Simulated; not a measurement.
# MgSc2S4 (Fd-3m): S_i (6-fold void), q = +1, part 2 of 3

Wanted: the geometry of S_i (6-fold void) at charge +1 in MgSc2S4 (Fd-3m), and the states that it brings. We take a cell of 56 host atoms with 1 S put in.

Plane-wave PAW DFT, PBEsol and LDA; relaxation and single points of a defect supercell at fixed charge in a uniform background.

So far. Step 2 (Relaxation, PBEsol): Among the atoms that came to bonding distance: S29–S57 2.07 Å (from 2.30).

### Step 3. Single point on the relaxed structure

Level of this step: plane-wave PAW DFT, PBEsol; single point of a charged defect supercell on the structure relaxed with PBEsol.

The relaxed structure is kept and the sampling changed to a 2×2×2 shifted mesh. This run also reports how far each state near the gap is spread, and the spin density at the nuclei.

The sampling is now a 2×2×2 shifted mesh.

qp1_M1.point/input.yaml reads:

```yaml
crystal:
  checkpoint: "../qp1_M1.relax.run"
  host: checkpoint
total_charge: 1
basis:
  ecutwfc: 420
  xc_grid: 2
hamiltonian:
  xc: pbesol
kpoints:
  mp_grid: { grid: [2, 2, 2], shift: [0.5, 0.5, 0.5] }
magnetization:
  spin_polarized: true
  initial_magnetization: 1
  spin_locking: { lock_magnetization: hard }
scf:
  occupations: { method: fermi_dirac, width: 0.01 }
  max_iter: 100
output:
  forces: true
  eigenvalues: true
  charged_corrections:
    epsilon: 6.61
    static_epsilon: 15.67
    defect_position: [0.25, 0.25, 0.007651]
  eigenstates: { localisation: true }
  populations: true
  efg: {}
  band_densities: [{ bands: [v1, v1] }, { bands: [c1, c1] }]
  write_density: true
  write_potential: true
  volumetric_format: npy
  elf: true
checkpoint:
  read: "../qp1_M1.relax.run"
  write: "../qp1_M1.point.run"
  compress: false
  write_wavefunctions: false
  write_every: 100000
```

On the command line:

```sh
dft run input.yaml --threads 4 --pin off --max-ram 14131MiB --backend cpu --events-out ev --progress --plain --runs-dir out
```

Numbers of over 12 decimals in the logs are rounded to 6 here.

The program printed:

```text
[...]
crystal.checkpoint: the structure is that of <dir>, a `relax` run, at its step 13: its result, under pbesol at a charge of 1 e; 57 atoms read, 0 with a starting moment; crystal.structure_sha256 for this input is
[...]
Crystal: 57 atoms, lattice volume = 1184.527 Å³
Basis set: ecut = 420 eV, 23031 PW (Γ), exchange–correlation on 144×144×144 points (8 copies of the dense FFT grid, shifted against one another)
Bands: 284, of which v1, the nominal top of the filled ones, is band 227 counted from 1 (226 counted from 0)
Symmetry: 1 space group operations
[...]
k-points: 4 of 8 (time reversal used)
[...]
Stability of the state it starts from, as read at its close in the collinear treatment: not read negative (Ritz values of 1 − χ₀K, real part plus size of imaginary part, from 1.1 to 1.7, by its mixing steps under no symmetry); [...]
Starting moments: Σ|m| = 1 μB on 57 of 57 sites; this step starts from the density that it was given
[...]
iter 1 solved again at ethr=1.48e-6 eV; its pass at ethr=3.10e-3 eV (dr2=6.69e-3 eV) is discarded
[...]
SCF iter   7: F=-78387.258925 eV  HF=-78387.258925 eV  |F-HF|=9.95e-9  |Δ(HF+E_count)|=   5.28e-8  Δρ=7.35e-7 (↑7.35e-7 ↓7.22e-7)  dr2=4.13e-8  dr2_m=3.02e-10  M=1.000 μB ∫|m|=1.073 μB  ethr=2.21e-11  ⟨swp⟩=10.5  Hψ=13257  notcnv=0
SCF 1 converged in 7 iterations: F = -78387.258925 eV  dr2 = 4.13e-8
[...]
SCF converged after 7 iterations
[...]
Magnetization: 1.0000 μB (227.0000 up, 226.0000 down)
Absolute magnetization: 1.0743 μB (∫|ρ↑−ρ↓|, with the PAW one-centre terms)
[...]
Per-site moments (μB) at R_I (Å): [(0.000608319, 1.001426), (3.748321936203591e-5, 1.005517), (0.000608252, 1.001460), [... 54 left out ...]
Free energy (F): -78387.258925 eV
[...]
Internal energy: -78387.258925 eV  (E = F + TS)
E sigma→0 (E₀):  -78387.258925 eV
Fermi energy:    6.255439 (↑ 7.058079, ↓ 6.168598) eV
[...]
--- Forces (eV/Å), atoms counted from 1 ---
  atom   1  Mg    -0.00259630     0.00168103    -0.01141365
  atom   2  Mg     0.00067798    -0.00604302     0.00087228
  [... 1 atom left out ...]
  atom   4  Mg    -0.00973078    -0.01153364    -0.00890949
  atom   5  Mg     0.00409290     0.00040188     0.00562603
  [... 11 atoms left out ...]
  atom  17  Sc    -0.02438787     0.05495808    -0.02454706
  [... 3 atoms left out ...]
  atom  21  Sc     0.01145074    -0.01334917     0.01247488
  [... 3 atoms left out ...]
  atom  25  S     -0.00671793    -0.01012635     0.03494408
  [... 3 atoms left out ...]
  atom  29  S     -0.04545380    -0.00958000     0.08506350
  [... 19 atoms left out ...]
  atom  49  S      0.00291923    -0.00273506    -0.01669582
  [... 3 atoms left out ...]
  atom  53  S     -0.03079356     0.00482912    -0.06184807
  [... 3 atoms left out ...]
  atom  57  S      0.08689859    -0.00959631    -0.04556705
  max |Σ_I F_I| component: 2.72e-5 eV/Å
--- PAW observables at the nuclei: V_zz in 10²¹ V/m², potentials from the cell's mean, atoms counted from 1 ---
  atom   1  Mg V_zz =    +0.161219   η = 0.2387   by run symmetry: allowed
            electrostatic potential = -1100.858552 V   contact ρ = 7763.331728 e/Å³   contact ρ_s (e/Å³): all electrons +0.003409, valence +0.003575
  [... 4 lines on atoms farther from the defect left out ...]
  atom   4  Mg V_zz =    +2.059951   η = 0.1090   by run symmetry: allowed
[...]
atom   5  Mg V_zz =    +0.302557   η = 0.5502   by run symmetry: allowed
[...]
atom  17  Sc V_zz =    +2.097685   η = 0.2632   by run symmetry: allowed
[...]
atom  21  Sc V_zz =    +0.449728   η = 0.7337   by run symmetry: allowed
[...]
atom  25  S  V_zz =    -2.159320   η = 0.6824   by run symmetry: allowed
[...]
atom  29  S  V_zz =   +17.410830   η = 0.8572   by run symmetry: allowed
[...]
atom  49  S  V_zz =    +1.976400   η = 0.1404   by run symmetry: allowed
[...]
atom  53  S  V_zz =    -1.776554   η = 0.3612   by run symmetry: allowed
[...]
atom  57  S  V_zz =   +17.416387   η = 0.8574   by run symmetry: allowed
[...]
--- Charged-cell corrections in eV (Makov–Payne, q = +1.000 e, ε = 6.610 of the electrons, 15.670 with the ions) ---
[...]
E_corr1          = +0.292086  (monopole, q²α_M/2εL)
  F Makov-Payne    = n/a  (the rows are of the electrons' constant alone; dft place-levels tells what screens the charge)
[...]
--- Band table (eV; the first three rows and the last of 8) ---
[...]
[... further k-points left out ...]
--- Löwdin populations: 57 sites ---
  site symbol       q [e]    m [muB]
     0     Mg      8.5542     0.0001
     1     Mg      8.5542    -0.0000
  [... 1 atom left out ...]
     3     Mg      8.5380    -0.0012
     4     Mg      8.5542    -0.0005
  [... 11 atoms left out ...]
    16     Sc     10.1883     0.0154
  [... 3 atoms left out ...]
    20     Sc     10.1943     0.0008
  [... 3 atoms left out ...]
    24      S      6.6451     0.0882
  [... 3 atoms left out ...]
    28      S      6.1879     0.2688
  [... 19 atoms left out ...]
    48      S      6.6824     0.0286
  [... 3 atoms left out ...]
    52      S      6.6556     0.0042
  [... 3 atoms left out ...]
    56      S      6.1877     0.2689
  spilling = 0.005100 (of n_electrons = 453.000000)
--- Band densities, each state counted as filled ---
  window                                       electrons  max residual (eV)  cut levels
  bands: [v1, v1]                    1.000000 + 1.000000             9.3e-5           0
  bands: [c1, c1]                    1.000000 + 1.000000             1.9e-4           0
```

Run time: 2.7 min. Hardware: 4 threads of Arm Neoverse V2, shared host; peak memory 6.3 GiB; 11 min of CPU time.

Reading the cycles: dr2 is the Hartree energy of the density residual (eV), the measure of convergence; HF is the Harris–Foulkes estimate of the energy, which meets the free energy F at convergence.

Under PBEsol at a 2×2×2 shifted mesh the largest force component on this structure is 0.09 eV/Å.

States next to the filling edge at the first k-point, on the run's own zero (eigenstates.tsv). The participation number counts the atoms that a state is spread over, of 57; bands count from 0.

```csv
spin,band,energy (eV),occupation,participation,largest share on,share
down,220,5.493,1.00,35.2,S33,0.06
down,221,5.629,1.00,33.4,S35,0.05
down,222,5.668,1.00,34.9,S42,0.05
down,223,5.712,1.00,25.0,S29,0.10
down,224,5.944,1.00,35.2,S44,0.06
down,225,5.992,1.00,34.9,S29,0.05
down,226,6.344,0.00,8.0,S29,0.23
down,227,7.958,0.00,37.1,Sc17,0.06
down,228,8.121,0.00,29.7,Sc16,0.06
down,229,8.177,0.00,24.7,Sc19,0.09
down,230,8.251,0.00,29.4,Sc17,0.08
up,221,5.609,1.00,33.5,S35,0.05
up,222,5.636,1.00,34.9,S42,0.06
up,223,5.676,1.00,29.1,S29,0.08
up,224,5.927,1.00,33.0,S44,0.06
up,225,5.956,1.00,32.9,S29,0.07
up,226,6.067,1.00,12.3,S29,0.18
up,227,7.952,0.00,36.8,Sc17,0.07
up,228,8.116,0.00,29.8,Sc16,0.06
up,229,8.169,0.00,25.3,Sc19,0.09
up,230,8.245,0.00,29.3,Sc17,0.08
up,231,8.294,0.00,30.0,Sc13,0.06
```

Under PBEsol at the first k-point of a 2×2×2 shifted mesh, the highest filled state is spin up, spread over 12 of 57 atoms, and the lowest empty one, 0.28 eV above it, is spin down, spread over 8 of 57 atoms.

Löwdin populations of the atoms near the centre, and their excess over far atoms of the same element, which can also hold differences between inequivalent host sites (the log counts sites from 0):

```csv
atom,distance from the centre (Å),electrons,excess
S57,1.49,6.188,-0.498
S49,2.32,6.682,-0.003
S25,2.34,6.645,-0.040
Sc17,2.34,10.188,0.017
S53,2.39,6.656,-0.030
Sc21,2.46,10.194,0.023
Mg5,2.56,8.554,0.000
S29,3.17,6.188,-0.497
```

The largest moments in the atoms' spheres: S57 0.14, S29 0.14, S25 0.06, S39 0.06, S49 0.02, S33 0.02 μB.

Contact couplings A = (2/3) μ0 ge μB gN μN ρs / (2S h), for each element's most abundant magnetic isotope:

```csv
atom,isotope,distance from the centre (Å),contact spin density (e/Å³),A (MHz)
S39,33S,4.32,0.234,11.9
S25,33S,2.34,0.234,11.9
Sc17,45Sc,2.34,-0.0608,-9.8
Sc24,45Sc,5.77,0.0495,8.0
Sc14,45Sc,4.37,0.0495,8.0
S57,33S,1.49,0.130,6.6
S29,33S,3.17,0.130,6.6
Sc20,45Sc,5.82,0.0245,4.0
Sc18,45Sc,5.73,0.0245,4.0
Sc10,45Sc,4.39,0.0215,3.5
```

Spin density in the ab plane at fractional z = 0.008, through the centre, with atoms of Mg and S within 0.45 Å of it.

Ten even steps from '_' (0.00 e/Å³) to '@' (0.11 e/Å³), each cell a mean:
```
____________________________________________________________
____________________________________________________________
____________________________________________________________
____________________________________________________________
____________________________________________________________
____________________________________________________________
____________________________________________________________
____________________________________________________________
____________________________________________________________
____________________________________________________________
____________________________________________________________
____________________________________________________________
________________..::::..____________________________________
______________..--++==..____________________________________
________________..::..______________________________________
________________..--++--..__________________________________
______________..--@@@@++..__________________________________
________________::====::____________________________________
____________________________________________________________
____________________________________________________________
____________________________________________________________
____________________________________________________________
____________________________________________________________
____________________________________________________________
```
Columns run along a (10.6 Å), rows up along b (10.6 Å). Atoms in or near the plane, at fractional coordinates: Mg at (0.00, 0.00), Mg at (0.51, 0.51), S at (0.33, 0.36).

ELF in the ab plane at fractional z = 0.008, through the centre, with atoms of Mg and S within 0.45 Å of it. It is the smooth field of the valence electrons, not physical close to the nuclei.

Ten even steps from '0' (0.03) to '9' (0.90), each cell a mean:
```
330111000112110012332100011024
102553100233321135665200134201
025765201234431246776300245520
025665201233321246765300244420
013443100122210134553100122100
000110000000000001110000000000
001110000122100000000000122210
112332101355420012322001355542
124443102467641014543102567652
124443201356620001453102567652
013332100123203431021001355431
001111000111014332000000122110
012221014676302331011000122110
134542148999830001443101344321
245653268789951014664202455431
245552368689840013554201344431
123431158999720002343100122211
001100025775300000111000000000
000110001222110001110000111100
012332000234431123332101345420
014553101466652124443101466641
003553101466652124443201356620
310221001355431012332100134212
330000000122210001111000001023
```
Columns run along a (10.6 Å), rows up along b (10.6 Å). Atoms in or near the plane, at fractional coordinates: Mg at (0.00, 0.00), Mg at (0.51, 0.51), S at (0.33, 0.36).

Electrostatic potential energy in the ab plane at fractional z = 0.008, through the centre, with atoms of Mg and S within 0.45 Å of it. With pseudopotentials it is smooth inside the atoms' cores, unlike the true potential.

Ten even steps from '0' (-22 eV) to '9' (11 eV), each cell a mean:
```
005899999999999999999999998620
357899999988889998889999999863
888999999887889998788999999988
999999999887889998888999999999
999999999988899999999999999999
999999999999999999999999999999
999999999999999999999999999999
998889999999999999999999988899
988788999999998889999999887889
988788999999876557899999988889
998889999999851003789999998899
999999999999740001689999999999
999999999888851004799999999999
998889986336776567899999988899
988888871001688889999999877889
988888861001699999999999888889
999899985225899999999999988999
999999998888999999999999999999
999999999999999999999999999999
999999999988899998889999999999
999999999887889998788999999999
778999999988889998788999999887
136899999988899998888999999751
004899999999999999999999998610
```
Columns run along a (10.6 Å; values clipped at the 3rd and 97th percentile), rows up along b (10.6 Å). Atoms in or near the plane, at fractional coordinates: Mg at (0.00, 0.00), Mg at (0.51, 0.51), S at (0.33, 0.36).

### Step 4. Single point on the relaxed structure, LDA

LDA on the same structure is run to see how far the result rests on the functional, though not on the errors that semilocal functionals share; the sampling changes too, to one point at (¼, ¼, ¼), so differences hold both changes. This run also reports how far each state near the gap is spread, and the spin density at the nuclei.

The sampling is now one point at (¼, ¼, ¼).

qp1_M1.lda/input.yaml reads:

```yaml
crystal:
  checkpoint: "../qp1_M1.relax.run"
  host: checkpoint
total_charge: 1
basis:
  ecutwfc: 420
  xc_grid: 2
hamiltonian:
  xc: lda
kpoints:
  mp_grid: { grid: [1, 1, 1], shift: [0.25, 0.25, 0.25] }
magnetization:
  spin_polarized: true
  initial_magnetization: 1
  spin_locking: { lock_magnetization: hard }
scf:
  occupations: { method: fermi_dirac, width: 0.01 }
  max_iter: 100
output:
  forces: true
  eigenvalues: true
  charged_corrections:
    epsilon: 6.61
    static_epsilon: 15.67
    defect_position: [0.25, 0.25, 0.007651]
  eigenstates: { localisation: true }
  populations: true
  efg: {}
checkpoint:
  write: "../qp1_M1.lda.run"
  compress: false
  write_wavefunctions: false
  write_every: 100000
```

The program printed:

```text
[...]
Crystal: 57 atoms, lattice volume = 1184.527 Å³
Basis set: ecut = 420 eV, 23031 PW (Γ), exchange–correlation on 144×144×144 points (8 copies of the dense FFT grid, shifted against one another)
Bands: 284, of which v1, the nominal top of the filled ones, is band 227 counted from 1 (226 counted from 0)
Symmetry: 1 space group operations
[...]
k-points: 1
[...]
Starting moments: Σ|m| = 1 μB on 57 of 57 sites
[...]
SCF iter   1: F=—  HF=-77422.169155 eV  |F-HF|=—  |Δ(HF+E_count)|=         —  Δρ=2.27e-2 (↑2.18e-2 ↓2.27e-2)  dr2=6.47e1  dr2_m=4.03e-2  M=1.000 μB ∫|m|=1.014 μB  β_m=0.30  ethr=3.10e-3  ⟨swp⟩=5.0  Hψ=1802  notcnv=0  defer=20
[...]
atom  53  S  V_zz =    -1.605453   η = 0.1336   by run symmetry: allowed
[...]
atom  57  S  V_zz =   +17.413330   η = 0.8814   by run symmetry: allowed
[...]
E_corr1          = +0.292086  (monopole, q²α_M/2εL)
[...]
--- Band table (eV) ---
[...]
--- Löwdin populations: 57 sites ---
  site symbol       q [e]    m [muB]
     0     Mg      8.5643    -0.0001
     1     Mg      8.5646    -0.0001
  [... 1 atom left out ...]
     3     Mg      8.5457    -0.0011
     4     Mg      8.5645    -0.0004
  [... 11 atoms left out ...]
    16     Sc     10.2113     0.0222
  [... 3 atoms left out ...]
    20     Sc     10.2168     0.0041
  [... 3 atoms left out ...]
    24      S      6.6296     0.0848
  [... 3 atoms left out ...]
    28      S      6.1850     0.2615
  [... 19 atoms left out ...]
    48      S      6.6653     0.0333
  [... 3 atoms left out ...]
    52      S      6.6382     0.0045
  [... 3 atoms left out ...]
    56      S      6.1848     0.2616
  spilling = 0.005127 (of n_electrons = 453.000000)
[key lines of the parts left out:]
SCF converged after 12 iterations
Magnetization: 1.0000 μB (227.0000 up, 226.0000 down)
Free energy (F): -77440.212631 eV
Fermi energy:    6.040715 (↑ 6.820671, ↓ 5.995997) eV
```

Wall time 63 s (4 threads); peak memory 3.3 GiB; 4.1 min of CPU time.

Under LDA at one point at (¼, ¼, ¼) the largest force component on this structure is 0.08 eV/Å.

Under LDA at one point at (¼, ¼, ¼), the highest filled state is spin up, spread over 11 of 57 atoms, and the lowest empty one, 0.22 eV above it, is spin down, spread over 8 of 57 atoms.

The largest moments in the atoms' spheres: S57 0.14, S29 0.14, S25 0.06, S39 0.06, S49 0.02, S33 0.02 μB.

Contact couplings A = (2/3) μ0 ge μB gN μN ρs / (2S h), for each element's most abundant magnetic isotope:

```csv
atom,isotope,distance from the centre (Å),contact spin density (e/Å³),A (MHz)
Sc24,45Sc,5.77,0.0750,12.1
Sc14,45Sc,4.37,0.0749,12.1
S39,33S,4.32,0.224,11.4
S25,33S,2.34,0.224,11.4
Sc17,45Sc,2.34,-0.0616,-9.9
```

(Part 2 of 3 ends here.)

[Logs are printed without paths, hosts, clocks, repeated set-up lines and the standing remarks that a program may print on its own settings, such as how far it seeks lower states.]

[Hosts, paths, dates, database ids (printed as entryN), source tags and the programs' standing remarks are cut or masked in the printed files.]

[A defect's name tells the site on which it was built; relaxed atoms can leave that site.]

[For some hosts the program warned that the k-mesh of the response run may be too coarse for force constants and the static dielectric constant; such warnings are not shown here.]
